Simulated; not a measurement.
**Charge state 0 of Cs_Ca in CsCaF3 (Pm-3m)**

One charge state (0) of a antisite in CsCaF3 (Pm-3m), run in a cell of 60 host atoms with 1 Ca taken out and 1 Cs put in.

Main program and level: unnamed code; plane-wave PAW DFT, PBEsol; relaxation and single points of a defect supercell.

Report form: the programs' logs are mostly left out.

## 1. Starting point

The cell holds 60 atoms: 13 Cs, 11 Ca and 36 F. Cell: a = 10.048 Å, b = 12.710 Å, c = 8.987 Å, α = 90.0°, β = 90.0°, γ = 108.4°. It derives from CsCaF3 (space group Pm-3m). Nearest the centre at fractional (0.667, 0.417, 0.250): Cs6 at 0.00 Å, F9 at 2.25 Å, F15 at 2.25 Å, F30 at 2.25 Å, F42 at 2.25 Å, F11 at 2.25 Å, F38 at 2.25 Å, Cs31 at 3.89 Å.

Screening for the image-charge correction: ε∞ = 2.41, ε0 = 9.75, from a response run on this crystal (DFPT, PBEsol) at that run's own cell.

The cell's shortest repeat is 9.0 Å.

The run is spin-polarised, with the moment locked to 1 μB.

## 2. Relaxation, PBEsol

Each atom starts 0.05 Å or so off its site in a random direction: a symmetric start keeps its symmetry, and would miss off-centre moves and Jahn–Teller distortions. Forces are taken at one point at (¼, ¼, ¼). The electron count is odd, so at least one spin is unpaired; this run locks the moment at 1 μB.

The input, q0_M1.relax/input.yaml:

```yaml
crystal:
  lattice:
    - [8.98746522, 4.49373261, 0.0]
    - [-8.98746522, 8.98746522, 0.0]
    - [0.0, 0.0, 8.98746522]
  atoms:
    - { symbol: Cs, position: [0.0, 0.0, 0.0] }
    - { symbol: Cs, position: [0.33333333, 0.33333333, 0.0] }
    - { symbol: Cs, position: [0.66666667, 0.16666667, 0.0] }
    - { symbol: Ca, position: [0.0, 0.25, 0.25] }
    - { symbol: Ca, position: [0.33333333, 0.08333333, 0.25] }
    - { symbol: Cs, position: [0.66666667, 0.41666667, 0.25] }
    - { symbol: F, position: [0.16666667, 0.16666667, 0.25] }
    - { symbol: F, position: [0.5, 0.0, 0.25] }
    - { symbol: F, position: [0.83333333, 0.33333333, 0.25] }
    - { symbol: F, position: [0.16666667, 0.41666667, 0.25] }
    - { symbol: F, position: [0.5, 0.25, 0.25] }
    - { symbol: F, position: [0.83333333, 0.08333333, 0.25] }
    - { symbol: F, position: [0.0, 0.25, 0.0] }
    - { symbol: F, position: [0.33333333, 0.08333333, 0.0] }
    - { symbol: F, position: [0.66666667, 0.41666667, 0.0] }
    - { symbol: Cs, position: [0.0, 0.0, 0.5] }
    - { symbol: Cs, position: [0.33333333, 0.33333333, 0.5] }
    - { symbol: Cs, position: [0.66666667, 0.16666667, 0.5] }
    - { symbol: Ca, position: [0.0, 0.25, 0.75] }
    - { symbol: Ca, position: [0.33333333, 0.08333333, 0.75] }
    - { symbol: Ca, position: [0.66666667, 0.41666667, 0.75] }
    - { symbol: F, position: [0.16666667, 0.16666667, 0.75] }
    - { symbol: F, position: [0.5, 0.0, 0.75] }
    - { symbol: F, position: [0.83333333, 0.33333333, 0.75] }
    - { symbol: F, position: [0.16666667, 0.41666667, 0.75] }
    - { symbol: F, position: [0.5, 0.25, 0.75] }
    - { symbol: F, position: [0.83333333, 0.08333333, 0.75] }
    - { symbol: F, position: [0.0, 0.25, 0.5] }
    - { symbol: F, position: [0.33333333, 0.08333333, 0.5] }
    - { symbol: F, position: [0.66666667, 0.41666667, 0.5] }
    - { symbol: Cs, position: [0.0, 0.5, 0.0] }
    - { symbol: Cs, position: [0.33333333, 0.83333333, 0.0] }
    - { symbol: Cs, position: [0.66666667, 0.66666667, 0.0] }
    - { symbol: Ca, position: [0.0, 0.75, 0.25] }
    - { symbol: Ca, position: [0.33333333, 0.58333333, 0.25] }
    - { symbol: Ca, position: [0.66666667, 0.91666667, 0.25] }
    - { symbol: F, position: [0.16666667, 0.66666667, 0.25] }
    - { symbol: F, position: [0.5, 0.5, 0.25] }
    - { symbol: F, position: [0.83333333, 0.83333333, 0.25] }
    - { symbol: F, position: [0.16666667, 0.91666667, 0.25] }
    - { symbol: F, position: [0.5, 0.75, 0.25] }
    - { symbol: F, position: [0.83333333, 0.58333333, 0.25] }
    - { symbol: F, position: [0.0, 0.75, 0.0] }
    - { symbol: F, position: [0.33333333, 0.58333333, 0.0] }
    - { symbol: F, position: [0.66666667, 0.91666667, 0.0] }
    - { symbol: Cs, position: [0.0, 0.5, 0.5] }
    - { symbol: Cs, position: [0.33333333, 0.83333333, 0.5] }
    - { symbol: Cs, position: [0.66666667, 0.66666667, 0.5] }
    - { symbol: Ca, position: [0.0, 0.75, 0.75] }
    - { symbol: Ca, position: [0.33333333, 0.58333333, 0.75] }
    - { symbol: Ca, position: [0.66666667, 0.91666667, 0.75] }
    - { symbol: F, position: [0.16666667, 0.66666667, 0.75] }
    - { symbol: F, position: [0.5, 0.5, 0.75] }
    - { symbol: F, position: [0.83333333, 0.83333333, 0.75] }
    - { symbol: F, position: [0.16666667, 0.91666667, 0.75] }
    - { symbol: F, position: [0.5, 0.75, 0.75] }
    - { symbol: F, position: [0.83333333, 0.58333333, 0.75] }
    - { symbol: F, position: [0.0, 0.75, 0.5] }
    - { symbol: F, position: [0.33333333, 0.58333333, 0.5] }
    - { symbol: F, position: [0.66666667, 0.91666667, 0.5] }
  host:
    repeats: [1, 2, 2]
    atoms:
      - { symbol: Cs, position: [0.0, 0.0, 0.0] }
      - { symbol: Cs, position: [0.33333333, 0.66666667, 0.0] }
      # ... 13 more atoms of the perfect host
basis:
  ecutwfc: 420
  xc_grid: 2
hamiltonian:
  xc: pbesol
kpoints:
  mp_grid: { grid: [1, 1, 1], shift: [0.25, 0.25, 0.25] }
magnetization:
  spin_polarized: true
  initial_magnetization: 1
  spin_locking: { lock_magnetization: hard }
scf:
  occupations: { method: fixed }
  max_iter: 60
output:
  forces: true
  charged_corrections:
    epsilon: 2.41
    static_epsilon: 9.75
    defect_position: [0.666667, 0.416667, 0.25]
relax:
  f_tol: 0.02
  max_steps: 80
  random_displacement: { amplitude: 0.05, seed: 3871 }
checkpoint:
  write: "../q0_M1.relax.run"
  compress: false
  write_wavefunctions: true
  write_every: 100000
```

Started as:

```console
> dft run input.yaml --threads 4 --pin off --max-ram 7536MiB --backend cpu --events-out ev --progress --plain --runs-dir out
```

Elapsed: 11 min, on 4 threads of Arm Neoverse V1, shared host; peak memory 3.5 GiB.

Step by step:

| step | energy less that of the first step (eV) | largest force component (eV/Å) |
| --- | --- | --- |
| 1 | 0.0000 | 3.4400 |
| 2 | -2.0397 | 0.5158 |
| 3 | -2.3066 | 0.1064 |
| 4 | -2.3553 | 0.2009 |
| 5 | -2.4222 | 0.1926 |
| 6 | -2.4726 | 0.2247 |
| 7 | -2.5446 | 0.1167 |
| 8 | -2.5441 | 0.2573 |
| 9 | -2.5537 | 0.0458 |
| 10 | -2.5554 | 0.0545 |
| 11 | -2.5570 | 0.0365 |
| 12 | -2.5576 | 0.0083 |
| 13 | -2.5576 | 0.0084 |

Relaxation step 8 was tried and not accepted.

The atoms that moved most (Å, from the sites as typed, ahead of the random displacement, the mean shift of all atoms taken out):

| atom | dx | dy | dz | length |
| --- | --- | --- | --- | --- |
| F15 | -0.704 | 0.162 | -0.305 | 0.784 |
| F11 | 0.185 | -0.233 | 0.503 | 0.585 |
| F9 | 0.264 | -0.182 | 0.347 | 0.472 |
| Cs6 | 0.142 | -0.125 | -0.315 | 0.368 |
| F53 | -0.029 | -0.026 | -0.263 | 0.265 |
| F42 | -0.111 | 0.179 | -0.095 | 0.231 |
| F29 | 0.007 | -0.186 | 0.059 | 0.196 |
| F38 | -0.184 | -0.024 | 0.035 | 0.188 |

The largest force component ends at 0.0084 eV/Å, within the tolerance of 0.02 eV/Å. The energy fell by 2.56 eV, counted from the randomly displaced start.

Neighbours of Cs6 at the end:

| atom | distance (Å) |
| --- | --- |
| F15 | 2.409 |
| F9 | 2.460 |
| F11 | 2.494 |
| F42 | 2.573 |
| F30 | 2.577 |
| F38 | 2.598 |
| Cs3 | 3.712 |
| Cs31 | 3.809 |
| Cs2 | 3.838 |

## 3. Single point on the relaxed structure

The relaxed structure is kept and the sampling changed to a 2×2×2 shifted mesh. This run also reports how far each state near the gap is spread, and the spin density at the nuclei.

The sampling is now a 2×2×2 shifted mesh.

The input, q0_M1.point/input.yaml:

```yaml
crystal:
  checkpoint: "../q0_M1.relax.run"
  host: checkpoint
basis:
  ecutwfc: 420
  xc_grid: 2
hamiltonian:
  xc: pbesol
kpoints:
  mp_grid: { grid: [2, 2, 2], shift: [0.5, 0.5, 0.5] }
magnetization:
  spin_polarized: true
  initial_magnetization: 1
  spin_locking: { lock_magnetization: hard }
scf:
  occupations: { method: fermi_dirac, width: 0.01 }
  max_iter: 60
output:
  forces: true
  eigenvalues: true
  charged_corrections:
    epsilon: 2.41
    static_epsilon: 9.75
    defect_position: [0.666667, 0.416667, 0.25]
  eigenstates: { localisation: true }
  populations: true
  efg: {}
  band_densities: [{ bands: [v1, v1] }, { bands: [c1, c1] }]
  write_density: true
  write_potential: true
  volumetric_format: npy
checkpoint:
  read: "../q0_M1.relax.run"
  write: "../q0_M1.point.run"
  compress: false
  write_wavefunctions: false
  write_every: 100000
```

Elapsed: 5.7 min, on 4 threads; peak memory 6.1 GiB; 21 min of CPU time.

Under PBEsol at a 2×2×2 shifted mesh the largest force component on this structure is 0.02 eV/Å.

States next to the filling edge at the first k-point, on the run's own zero (eigenstates.tsv). The participation number counts the atoms that a state is spread over, of 60; bands count from 0.

| spin | band | energy (eV) | occupation | participation | largest share on | share |
| --- | --- | --- | --- | --- | --- | --- |
| down | 233 | 2.798 | 1.00 | 20.5 | F42 | 0.15 |
| down | 234 | 2.822 | 1.00 | 9.4 | F38 | 0.28 |
| down | 235 | 2.849 | 1.00 | 10.4 | F38 | 0.20 |
| down | 236 | 2.873 | 1.00 | 12.8 | F42 | 0.15 |
| down | 237 | 3.156 | 1.00 | 8.2 | F38 | 0.21 |
| down | 238 | 3.302 | 1.00 | 6.0 | F42 | 0.24 |
| down | 239 | 3.713 | 0.00 | 6.7 | Cs6 | 0.25 |
| down | 240 | 10.555 | 0.00 | 44.7 | Cs3 | 0.05 |
| down | 241 | 10.961 | 0.00 | 28.9 | Cs31 | 0.08 |
| down | 242 | 11.147 | 0.00 | 31.8 | Cs3 | 0.09 |
| down | 243 | 11.216 | 0.00 | 33.0 | Cs3 | 0.08 |
| up | 234 | 2.786 | 1.00 | 25.5 | F57 | 0.07 |
| up | 235 | 2.807 | 1.00 | 15.5 | F38 | 0.16 |
| up | 236 | 2.842 | 1.00 | 13.0 | F43 | 0.14 |
| up | 237 | 2.963 | 1.00 | 10.9 | F38 | 0.18 |
| up | 238 | 3.120 | 1.00 | 7.4 | F42 | 0.23 |
| up | 239 | 3.297 | 1.00 | 8.0 | Cs6 | 0.22 |
| up | 240 | 10.549 | 0.00 | 43.9 | Cs3 | 0.05 |
| up | 241 | 10.952 | 0.00 | 29.0 | Cs31 | 0.08 |
| up | 242 | 11.143 | 0.00 | 31.3 | Cs3 | 0.09 |
| up | 243 | 11.211 | 0.00 | 33.2 | Cs3 | 0.08 |
| up | 244 | 11.408 | 0.00 | 45.4 | Cs3 | 0.04 |

Under PBEsol at the first k-point of a 2×2×2 shifted mesh, the highest filled state is spin down, spread over 6 of 60 atoms, and the lowest empty one, 0.41 eV above it, is spin down, spread over 7 of 60 atoms.

Löwdin populations of the atoms near the centre, and their excess over far atoms of the same element, which can also hold differences between inequivalent host sites (the log counts sites from 0):

| atom | distance from the centre (Å) | electrons | excess |
| --- | --- | --- | --- |
| Cs6 | 0.37 | 7.855 | -0.254 |
| F30 | 2.25 | 7.703 | -0.063 |
| F42 | 2.43 | 7.728 | -0.037 |
| F38 | 2.44 | 7.714 | -0.052 |
| F11 | 2.53 | 7.697 | -0.069 |
| F9 | 2.53 | 7.671 | -0.094 |
| F15 | 2.66 | 7.639 | -0.127 |
| Cs48 | 3.79 | 8.109 | 0.000 |

The largest moments in the atoms' spheres: Cs6 0.19, F15 0.19, F9 0.14, F11 0.11, F30 0.09, F38 0.08 μB.

Contact couplings A = (2/3) μ0 ge μB gN μN ρs / (2S h), for each element's most abundant magnetic isotope:

| atom | isotope | distance from the centre (Å) | contact spin density (e/Å³) | A (MHz) |
| --- | --- | --- | --- | --- |
| F15 | 19F | 2.66 | 0.244 | 152.3 |
| F9 | 19F | 2.53 | 0.198 | 123.2 |
| F30 | 19F | 2.25 | 0.118 | 73.8 |
| F11 | 19F | 2.53 | 0.111 | 69.2 |
| F38 | 19F | 2.44 | 0.0802 | 50.0 |
| F42 | 19F | 2.43 | 0.0577 | 36.0 |
| F53 | 19F | 4.80 | 0.0130 | 8.1 |
| Cs33 | 133Cs | 4.04 | -0.0382 | -3.3 |
| Cs18 | 133Cs | 4.02 | -0.0370 | -3.2 |
| F40 | 19F | 6.74 | 0.00473 | 2.9 |

Spin density in the ab plane at fractional z = 0.250, through the centre, with atoms of Ca and Cs and F within 0.45 Å of it.

Values in units of 1e-2 e/Å³, 13 rows by 16 columns, each cell a mean:
```
 0.0  0.0  0.2  0.5  0.0  0.0  0.0  0.0  0.0  0.0  0.0  0.0  0.0  0.0  0.0  0.0
 0.0  0.1  0.5  0.0  0.0  0.0  0.0  0.0  0.0  0.0  0.0  0.0  0.0  0.0  0.0  0.0
 0.1  0.0  0.0  0.0  0.0  0.0  0.0  0.0  0.0  0.0  0.0  0.0  0.0  0.0  0.0  0.0
 0.1  0.0  0.1  0.0  0.0  0.0  0.0  0.0  0.0  0.0  0.0  0.0  0.0  0.0  0.1  0.1
 0.0  0.0  0.3  0.2  0.0  0.0  0.0  0.0  0.0  0.0  0.0  0.0  0.1  3.6  3.2  0.2
 0.0  0.0  0.0  0.0  0.1  0.1  0.2  1.5  0.5  0.1  0.0  0.0  2.0  5.1  0.6  0.0
 0.0  0.0  0.0  0.0  0.0  0.0  1.0  8.1  9.2  0.3  1.0  0.5 -0.1  0.0  0.0  0.0
 0.0  0.0  0.2  0.1  0.0  0.0  0.0  0.1  0.0  0.2  1.3  3.3  1.1  0.0  0.0  0.0
 0.0  0.0  0.0  0.0  0.0  0.0  0.0  0.0 -0.1  1.2  7.8  5.6  2.3  7.5  1.4  0.2
 0.2  0.1  0.0  0.0  0.0  0.0  0.0  0.3  2.9  0.3  0.2  0.0  1.0  1.8  1.3  0.1
 0.1  0.1  0.6  0.4  0.0  0.0  0.2  0.6  0.3  0.0  0.0  0.0  0.0  0.0  0.0  0.0
 0.0  0.0  0.1  0.1  0.0  0.1  0.1  0.0  0.0  0.0  0.0  0.0  0.0  0.1  0.0  0.0
 0.0  0.0  0.0  0.0  0.1  0.1  0.0  0.0  0.0  0.0  0.0  0.0  0.0  0.1  0.0  0.0
```
Columns run along a (10.0 Å), rows up along b (12.7 Å). Atoms in or near the plane, at fractional coordinates: Ca at (0.01, 0.24), Ca at (0.33, 0.08), Cs at (0.67, 0.40), F at (0.18, 0.17), F at (0.50, 0.99), F at (0.84, 0.31), F at (0.16, 0.42), F at (0.84, 0.08), Ca at (0.00, 0.76), Ca at (0.33, 0.59), Ca at (0.67, 0.92), F at (0.16, 0.67), F at (0.48, 0.51), F at (0.84, 0.84) and more.

(Continued in part 2 of 2.)

[Logs are printed without paths, hosts, clocks, repeated set-up lines and the standing remarks that a program may print on its own settings, such as how far it seeks lower states.]

[Hosts, paths, dates, database ids (printed as entryN), source tags and the programs' standing remarks are cut or masked in the printed files.]

[A defect's name tells the site on which it was built; relaxed atoms can leave that site.]

[For some hosts the program warned that the k-mesh of the response run may be too coarse for force constants and the static dielectric constant; such warnings are not shown here.]
